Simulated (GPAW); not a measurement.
# TlBr: what the settings do to the optical spectrum

How far do the settings move the optical read-outs of TlBr?

Calculated with GPAW 26.7.0; DFT, LDA, plane-wave PAW (GPAW data sets), scalar-relativistic, RPA, optical limit.

Most raw output is cut from this account.

## Step 1: The structure

It takes space group Pm-3m (No. 221, cubic). The conventional cell has a = 3.980 Å, b = 3.980 Å, c = 3.980 Å, α = 90.00°, β = 90.00°, γ = 90.00°. Nearest to Tl lie 8 Br at 3.45 Å. Nearest to Br lie 8 Tl at 3.45 Å. Farther neighbours and most contacts between anions are not listed.

As a file:

```
Tl Br
1.0
     3.98000    0.00000    0.00000
     0.00000    3.98000    0.00000
     0.00000    0.00000    3.98000
Tl Br
1 1
Direct
  0.00000 0.00000 0.00000
  0.50000 0.50000 0.50000
```

## Step 2: Bands for the response

The response needs many more empty bands than the density does.

This step: DFT, LDA, plane-wave PAW (GPAW data sets), scalar-relativistic, bands at fixed density (GPAW 26.7.0).

nscf.py

```python
from ase.dft.bandgap import bandgap
from gpaw import GPAW, FermiDirac

calc = GPAW('gs.gpw').fixed_density(kpts={'size': (8, 8, 8), 'gamma': True}, nbands=48, convergence={'bands': 42},
                                    occupations=FermiDirac(0.001), txt='nscf.txt')
print('gap (eV)', bandgap(calc, output=None)[0])
print('direct gap (eV)', bandgap(calc, direct=True, output=None)[0])
print('top band over the Fermi level (eV)', min(calc.get_eigenvalues(kpt=k)[41] for k in range(len(calc.get_ibz_k_points()))) - calc.get_fermi_level())
calc.write('full.gpw', mode='all')
```

Launch:

```console
OMP_NUM_THREADS=1 python nscf.py
```

It took 36 s on 1 thread of Intel Xeon Platinum 8259CL at 2.50GHz (Skylake/Cascade Lake), shared host; peak memory 0.19 GiB.

Numbers from this step:

```
gap on the k-mesh      : 1.627 eV
direct gap on the mesh : 1.627 eV
```

## Step 3: Dielectric function, RPA

Local fields let the induced charge screen the field inside the cell, which as a rule lowers ε, most along directions where the density is uneven.

This step: DFT, LDA, plane-wave PAW (GPAW data sets), scalar-relativistic, RPA, optical limit (GPAW 26.7.0).

df.py

```python
from gpaw.response.df import DielectricFunction

df = DielectricFunction('full.gpw', frequencies={'type': 'nonlinear', 'domega0': 0.03, 'omega2': 8},
                        ecut=80,
                        eta=0.1,
                        nbands=42,
                        txt='df.txt')
for direction in ['x']:
    df.get_dielectric_function(xc='RPA', direction=direction, filename=f'df_{direction}.csv')
```

Launch:

```console
OMP_NUM_THREADS=1 python df.py
```

The job ended after 9.8 s (1 thread; peak memory 0.4 GiB).

Read-outs, printed or worked out from the files:

```
electronic dielectric constant ε∞, mean over x, y and z (by symmetry where fewer were run) : 6.077
main peak of Im epsilon, first axis                                                        : 4.696 eV
centre of weight of the strongest loss peak in the window                                  : 17.30 eV
```

The Im ε, E ∥ x has structure finer than the step of the table below, so its rows give means over 1 eV, whole bins alone (the curve runs from 0 to 19.9 eV). Peaks (eV: height): 2.9: 5.52, 4.2: 11.0, 4.7: 12.1, 9.5: 2.51.

Values under the direct gap are tails of Lorentzian lines. Im ε, E ∥ x against photon energy; means over each step:

| photon energy (eV) | Im ε, E ∥ x |
| --- | --- |
| 1 | 0.130 |
| 2 | 0.933 |
| 3 | 3.55 |
| 4 | 7.27 |
| 5 | 8.86 |
| 6 | 4.49 |
| 7 | 3.23 |
| 8 | 1.49 |
| 9 | 2.16 |
| 10 | 1.83 |
| 11 | 1.03 |
| 12 | 1.09 |
| 13 | 1.09 |
| 14 | 1.13 |
| 15 | 1.02 |
| 16 | 1.15 |
| 17 | 0.608 |
| 18 | 0.431 |
| 19 | 0.414 |

## Step 4: Broadening, 0.3 eV

The broadening is typed; it stands in for lifetimes and for the finite mesh, and it sets peak heights.

Changes to df.py since step 3:

```diff
@@ -4,3 +4,3 @@
                         ecut=80,
-                        eta=0.1,
+                        eta=0.3,
                         nbands=42,
```

Launch:

```console
OMP_NUM_THREADS=1 python df.py
```

It took 9.4 s on 1 thread; peak memory 0.4 GiB.

Numbers from this step:

* electronic dielectric constant ε∞, mean over x, y and z (by symmetry where fewer were run): 6.053
* main peak of Im epsilon, first axis: 4.636 eV

The Im ε has structure finer than the step of the table below, so its rows give means over 0.5 eV, whole bins alone (the curve runs from 0 to 19.9 eV). Peaks (eV: height): base run 2.94: 5.52, 4.24: 11.0, 4.70: 12.1, 9.48: 2.51; broadening, 0.3 eV 4.65: 8.83.

The runs together. Table of Im ε by photon energy; means over each step:

| photon energy (eV) | base run | broadening, 0.3 eV |
| --- | --- | --- |
| 0.5 | 0.0335 | 0.0976 |
| 1.0 | 0.0931 | 0.254 |
| 1.5 | 0.626 | 0.645 |
| 2.0 | 0.476 | 0.980 |
| 2.5 | 1.82 | 2.06 |
| 3.0 | 3.96 | 3.57 |
| 3.5 | 4.12 | 4.42 |
| 4.0 | 7.82 | 6.87 |
| 4.5 | 10.4 | 8.64 |
| 5.0 | 8.25 | 7.72 |
| 5.5 | 6.75 | 6.17 |
| 6.0 | 4.31 | 4.49 |
| 6.5 | 3.71 | 3.77 |
| 7.0 | 3.34 | 3.19 |
| 7.5 | 2.09 | 2.23 |
| 8.0 | 1.17 | 1.66 |
| 8.5 | 2.08 | 1.99 |
| 9.0 | 2.13 | 2.08 |
| 9.5 | 2.18 | 2.02 |
| 10.0 | 1.84 | 1.78 |
| 10.5 | 1.23 | 1.36 |
| 11.0 | 1.05 | 1.15 |
| 11.5 | 1.20 | 1.18 |
| 12.0 | 1.06 | 1.10 |
| 12.5 | 0.930 | 1.01 |
| 13.0 | 1.05 | 1.08 |
| 13.5 | 1.32 | 1.22 |
| 14.0 | 1.10 | 1.11 |
| 14.5 | 1.07 | 1.05 |
| 15.0 | 0.933 | 0.992 |
| 15.5 | 1.09 | 1.04 |
| 16.0 | 1.12 | 1.06 |
| 16.5 | 1.11 | 0.974 |
| 17.0 | 0.525 | 0.623 |
| 17.5 | 0.414 | 0.477 |
| 18.0 | 0.408 | 0.455 |
| 18.5 | 0.459 | 0.461 |
| 19.0 | 0.397 | 0.427 |
| 19.5 | 0.420 | 0.419 |

ε∞ goes from 6.08 to 6.05 and the main peak goes from 4.70 to 4.64 eV, at about the same cost with the bands' step included (this step alone took 9.4 s, against 9.8 s).

## Step 5: Long-range kernel, α = 0.1 with scissors of 1.5 eV

A model kernel that shifts strength to the edge, as excitons do.

This step: DFT, LDA, plane-wave PAW (GPAW data sets), scalar-relativistic, linear-response TDDFT with the long-range kernel, α = 0.1, optical limit (GPAW 26.7.0).

df.py

```python
from gpaw.response.df import DielectricFunction

df = DielectricFunction('full.gpw', frequencies={'type': 'nonlinear', 'domega0': 0.03, 'omega2': 8},
                        ecut=80,
                        eta=0.1,
                        nbands=42,
                        eshift=1.5,
                        txt='df.txt')
for direction in ['x']:
    df.get_dielectric_function(xc='LR0.1', direction=direction, filename=f'df_{direction}.csv')
```

Launch:

```console
OMP_NUM_THREADS=1 python df.py
```

It took 9.8 s on 1 thread; peak memory 0.4 GiB.

Read-outs, printed or worked out from the files:

* electronic dielectric constant ε∞, mean over x, y and z (by symmetry where fewer were run): 5.036
* main peak of Im epsilon, first axis: 6.173 eV

The Im ε has structure finer than the step of the table below, so its rows give means over 0.5 eV, whole bins alone (the curve runs from 0 to 19.9 eV). Peaks (eV: height): base run 2.94: 5.52, 4.24: 11.0, 4.70: 12.1, 9.48: 2.51; long-range kernel, α = 0.1 with scissors of 1.5 eV 4.42: 6.25, 4.79: 5.51, 5.71: 11.8, 6.18: 12.3, 10.95: 2.47.

The runs together. Im ε against photon energy; means over each step:

| photon energy (eV) | base run | long-range kernel, α = 0.1 with scissors of 1.5 eV |
| --- | --- | --- |
| 0.5 | 0.0335 | 0.0113 |
| 1.0 | 0.0931 | 0.0240 |
| 1.5 | 0.626 | 0.0405 |
| 2.0 | 0.476 | 0.0659 |
| 2.5 | 1.82 | 0.124 |
| 3.0 | 3.96 | 0.704 |
| 3.5 | 4.12 | 0.547 |
| 4.0 | 7.82 | 2.06 |
| 4.5 | 10.4 | 4.48 |
| 5.0 | 8.25 | 4.60 |
| 5.5 | 6.75 | 8.87 |
| 6.0 | 4.31 | 10.9 |
| 6.5 | 3.71 | 8.21 |
| 7.0 | 3.34 | 6.53 |
| 7.5 | 2.09 | 4.22 |
| 8.0 | 1.17 | 3.66 |
| 8.5 | 2.08 | 3.27 |
| 9.0 | 2.13 | 2.04 |
| 9.5 | 2.18 | 1.17 |
| 10.0 | 1.84 | 2.10 |
| 10.5 | 1.23 | 2.14 |
| 11.0 | 1.05 | 2.18 |
| 11.5 | 1.20 | 1.83 |
| 12.0 | 1.06 | 1.23 |
| 12.5 | 0.930 | 1.05 |
| 13.0 | 1.05 | 1.21 |
| 13.5 | 1.32 | 1.07 |
| 14.0 | 1.10 | 0.943 |
| 14.5 | 1.07 | 1.06 |
| 15.0 | 0.933 | 1.34 |
| 15.5 | 1.09 | 1.11 |
| 16.0 | 1.12 | 1.08 |
| 16.5 | 1.11 | 0.945 |
| 17.0 | 0.525 | 1.10 |
| 17.5 | 0.414 | 1.13 |
| 18.0 | 0.408 | 1.11 |
| 18.5 | 0.459 | 0.534 |
| 19.0 | 0.397 | 0.417 |
| 19.5 | 0.420 | 0.414 |

ε∞ goes from 6.08 to 5.04 and the main peak goes from 4.70 to 6.17 eV, at about the same cost with the bands' step included (this step alone took 9.8 s, against 9.8 s). Kernel and scissors change together here, so their effects are mixed.

## Step 6: Another setting tried

In this try the input is made faulty on purpose, to show what that does.

This step: DFT, LDA, plane-wave PAW (GPAW data sets), scalar-relativistic, RPA, optical limit (GPAW 26.7.0).

df.py

```python
from gpaw.response.df import DielectricFunction

df = DielectricFunction('full.gpw', frequencies={'type': 'nonlinear', 'domega0': 0.03, 'omega2': 8},
                        ecut=80,
                        eta=0.1,
                        nbands=11,
                        txt='df.txt')
for direction in ['x']:
    df.get_dielectric_function(xc='RPA', direction=direction, filename=f'df_{direction}.csv')
```

Launch:

```console
OMP_NUM_THREADS=1 python df.py
```

Run time: 5.6 s. Hardware: 1 thread; peak memory 0.35 GiB.

The run finished. A setting was moved off its sound value on purpose, so it serves as a test and not as the result.

The fault put into the input: too few bands in the response.

The base run's input doesn't have this fault.

ε∞ goes from 6.08 to 4.41, the main peak hardly moves (4.696 to 4.692 eV) and another loss peak is now the strongest, at 9.63 eV against 17.3 eV before, at about the same cost with the bands' step included (this step alone took 5.6 s, against 9.8 s).

The Im ε has structure finer than the step of the table below, so its rows give means over 1 eV, whole bins alone (the curve runs from 0 to 19.9 eV). Peaks (eV: height): sound run 2.9: 5.52, 4.2: 11.0, 4.7: 12.1, 9.5: 2.51; this run 2.9: 5.56, 3.3: 5.03, 4.2: 11.6, 4.7: 11.8.

The runs together. Im ε against photon energy; means over each step:

| photon energy (eV) | sound run | this run |
| --- | --- | --- |
| 1 | 0.130 | 0.123 |
| 2 | 0.933 | 0.911 |
| 3 | 3.55 | 3.58 |
| 4 | 7.27 | 7.34 |
| 5 | 8.86 | 6.56 |
| 6 | 4.49 | 1.23 |
| 7 | 3.23 | 0.338 |
| 8 | 1.49 | 0.417 |
| 9 | 2.16 | 0.553 |
| 10 | 1.83 | 0.0784 |
| 11 | 1.03 | 0.0339 |
| 12 | 1.09 | 0.0902 |
| 13 | 1.09 | 0.291 |
| 14 | 1.13 | 0.432 |
| 15 | 1.02 | 0.0761 |
| 16 | 1.15 | 0.0240 |
| 17 | 0.608 | 0.0285 |
| 18 | 0.431 | 0.0155 |
| 19 | 0.414 | 0.00489 |

## Step 7: Bootstrap kernel with scissors of 1.5 eV

A long-range kernel whose strength is iterated with ε.

This step: DFT, LDA, plane-wave PAW (GPAW data sets), scalar-relativistic, linear-response TDDFT with the bootstrap kernel, optical limit (GPAW 26.7.0).

df.py

```python
from gpaw.response.df import DielectricFunction

df = DielectricFunction('full.gpw', frequencies={'type': 'nonlinear', 'domega0': 0.03, 'omega2': 8},
                        ecut=80,
                        eta=0.1,
                        nbands=42,
                        eshift=1.5,
                        txt='df.txt')
for direction in ['x']:
    df.get_dielectric_function(xc='Bootstrap', direction=direction, filename=f'df_{direction}.csv')
```

Launch:

```console
OMP_NUM_THREADS=1 python df.py
```

Elapsed: 9.7 s, on 1 thread; peak memory 0.4 GiB.

Numbers from this step:

| Quantity | Value |
| --- | --- |
| electronic dielectric constant ε∞, mean over x, y and z (by symmetry where fewer were run) | 5.629 |
| main peak of Im epsilon, first axis | 5.511 eV |

The Im ε has structure finer than the step of the table below, so its rows give means over 1 eV, whole bins alone (the curve runs from 0 to 19.9 eV). Peaks (eV: height): base run 2.9: 5.52, 4.2: 11.0, 4.7: 12.1, 9.5: 2.51; bootstrap kernel with scissors of 1.5 eV 4.4: 10.2, 4.7: 8.19, 5.5: 16.2.

The runs together. The Im ε by photon energy; means over each step:

| photon energy (eV) | base run | bootstrap kernel with scissors of 1.5 eV |
| --- | --- | --- |
| 1 | 0.130 | 0.0324 |
| 2 | 0.933 | 0.0948 |
| 3 | 3.55 | 0.749 |
| 4 | 7.27 | 3.90 |
| 5 | 8.86 | 8.11 |
| 6 | 4.49 | 11.0 |
| 7 | 3.23 | 5.30 |
| 8 | 1.49 | 3.34 |
| 9 | 2.16 | 1.73 |
| 10 | 1.83 | 1.88 |
| 11 | 1.03 | 1.91 |
| 12 | 1.09 | 1.26 |
| 13 | 1.09 | 1.12 |
| 14 | 1.13 | 0.929 |
| 15 | 1.02 | 1.24 |
| 16 | 1.15 | 0.991 |
| 17 | 0.608 | 1.01 |
| 18 | 0.431 | 0.947 |
| 19 | 0.414 | 0.391 |

ε∞ goes from 6.08 to 5.63 and the main peak, at 4.70 eV before, now lies at 5.51 eV, at about the same cost with the bands' step included (this step alone took 9.7 s, against 9.8 s). Kernel and scissors change together here, so their effects are mixed.

## Step 8: Fewer bands

Transitions reach only as high as the empty bands summed, and the bands left out also lower the static response.

This step: DFT, LDA, plane-wave PAW (GPAW data sets), scalar-relativistic, RPA, optical limit (GPAW 26.7.0).

df.py

```python
from gpaw.response.df import DielectricFunction

df = DielectricFunction('full.gpw', frequencies={'type': 'nonlinear', 'domega0': 0.03, 'omega2': 8},
                        ecut=80,
                        eta=0.1,
                        nbands=20,
                        txt='df.txt')
for direction in ['x']:
    df.get_dielectric_function(xc='RPA', direction=direction, filename=f'df_{direction}.csv')
```

Launch:

```console
OMP_NUM_THREADS=1 python df.py
```

It took 7.2 s on 1 thread; peak memory 0.38 GiB.

This step gave:

```
electronic dielectric constant ε∞, mean over x, y and z (by symmetry where fewer were run) : 6.040
main peak of Im epsilon, first axis                                                        : 4.699 eV
```

The runs together. Im ε against photon energy; read off at these points:

| photon energy (eV) | base run | fewer bands |
| --- | --- | --- |
| 0.00 | 0 | 0 |
| 0.50 | 0.0328 | 0.0326 |
| 1.00 | 0.0871 | 0.0867 |
| 1.50 | 0.568 | 0.566 |
| 2.00 | 0.374 | 0.373 |
| 2.50 | 2.44 | 2.43 |
| 2.94 | 5.50 | 5.48 |
| 3.00 | 4.79 | 4.78 |
| 3.30 | 4.91 | 4.90 |
| 3.50 | 4.32 | 4.32 |
| 4.00 | 8.46 | 8.37 |
| 4.24 | 11.0 | 10.9 |
| 4.50 | 9.38 | 9.26 |
| 4.70 | 12.1 | 12.0 |
| 5.00 | 7.48 | 7.41 |
| 5.32 | 8.84 | 8.77 |
| 5.50 | 6.09 | 6.13 |
| 6.00 | 4.04 | 4.04 |
| 6.50 | 3.31 | 3.34 |
| 7.00 | 3.30 | 3.37 |
| 7.50 | 2.24 | 2.33 |
| 8.00 | 1.05 | 1.05 |
| 8.50 | 2.07 | 2.05 |
| 9.00 | 2.34 | 2.38 |
| 9.50 | 2.47 | 2.53 |
| 10.00 | 1.82 | 1.85 |
| 10.50 | 1.24 | 1.38 |
| 11.00 | 1.24 | 1.30 |
| 11.50 | 1.21 | - |
| 12.00 | 1.07 | - |
| 12.50 | 0.997 | - |
| 13.00 | 1.00 | - |
| 13.50 | 1.33 | - |
| 14.00 | 1.08 | - |
| 14.50 | 1.11 | - |
| 15.00 | 0.892 | - |
| 15.50 | 1.08 | - |
| 16.00 | 1.07 | - |
| 16.50 | 1.15 | - |
| 17.00 | 0.471 | - |
| 17.50 | 0.415 | - |
| 18.00 | 0.386 | - |
| 18.50 | 0.464 | - |
| 19.00 | 0.378 | - |
| 19.50 | 0.415 | - |

ε∞ goes from 6.08 to 6.04 and the main peak stays at 4.70 eV, at about the same cost with the bands' step included (this step alone took 7.2 s, against 9.8 s).

## Step 9: Cost and result

Missteps, static runs and runs along another axis are left out of this table.

Times include the step that made the bands; memory is that of the last step alone.

Times are for 1 thread of Intel Xeon Platinum 8259CL at 2.50GHz (Skylake/Cascade Lake), shared host. The runs compared:

| no. | run | electronic dielectric constant ε∞, mean over x, y and z (by symmetry where fewer were run) | main peak of Im epsilon, first axis (eV) | time | memory (GiB) |
| --- | --- | --- | --- | --- | --- |
| 1 | dielectric function, RPA | 6.077 | 4.696 | 46 s | 0.4 |
| 2 | broadening, 0.3 eV | 6.053 | 4.636 | 46 s | 0.4 |
| 3 | long-range kernel, α = 0.1 with scissors of 1.5 eV | 5.036 | 6.173 | 46 s | 0.4 |
| 4 | bootstrap kernel with scissors of 1.5 eV | 5.629 | 5.511 | 46 s | 0.4 |
| 5 | fewer bands | 6.040 | 4.699 | 44 s | 0.38 |

## Step 10: Summary of results

| Quantity | Value |
| --- | --- |
| electronic dielectric constant ε∞, mean over x, y and z (by symmetry where fewer were run) (RPA) | 6.08 |
| main peak of Im epsilon, first axis | 4.70 eV |
| centre of weight of the strongest loss peak in the window, first axis | 17.3 eV |

In words: ε∞, missteps apart, moves most in “long-range kernel, α = 0.1 with scissors of 1.5 eV” (-17 %) and “bootstrap kernel with scissors of 1.5 eV” (-7 %). It changes by under 1 % in “fewer bands” and “broadening, 0.3 eV”. On the mesh the gap is 1.63 eV and the least direct gap 1.63 eV. Across the runs of step 9 the electronic dielectric constant ε∞, mean over x, y and z (by symmetry where fewer were run) runs from 5.04 (long-range kernel, α = 0.1 with scissors of 1.5 eV) to 6.08 (dielectric function, RPA). In the base spectrum excitons and phonon-assisted transitions are missing; LDA gaps are as a rule too small, which pulls the onset down and ε∞ up, while the missing spin-orbit coupling works the other way with such heavy atoms. Long-range and bootstrap kernels model the attraction of electron and hole only roughly. Spin-orbit coupling is left out although heavy atoms are present. The sum runs over mesh points, so small or evenly spaced maxima can still be ripples of the mesh.

[Machine, clock and banner lines and Python warnings are left out of the logs.]

[Logs are printed without paths, hosts, clocks, repeated set-up lines and the standing remarks that a program may print on its own settings, such as how far it seeks lower states.]

[Hosts, paths, dates, database ids (printed as entryN), source tags and the programs' standing remarks are cut or masked in the printed files.]
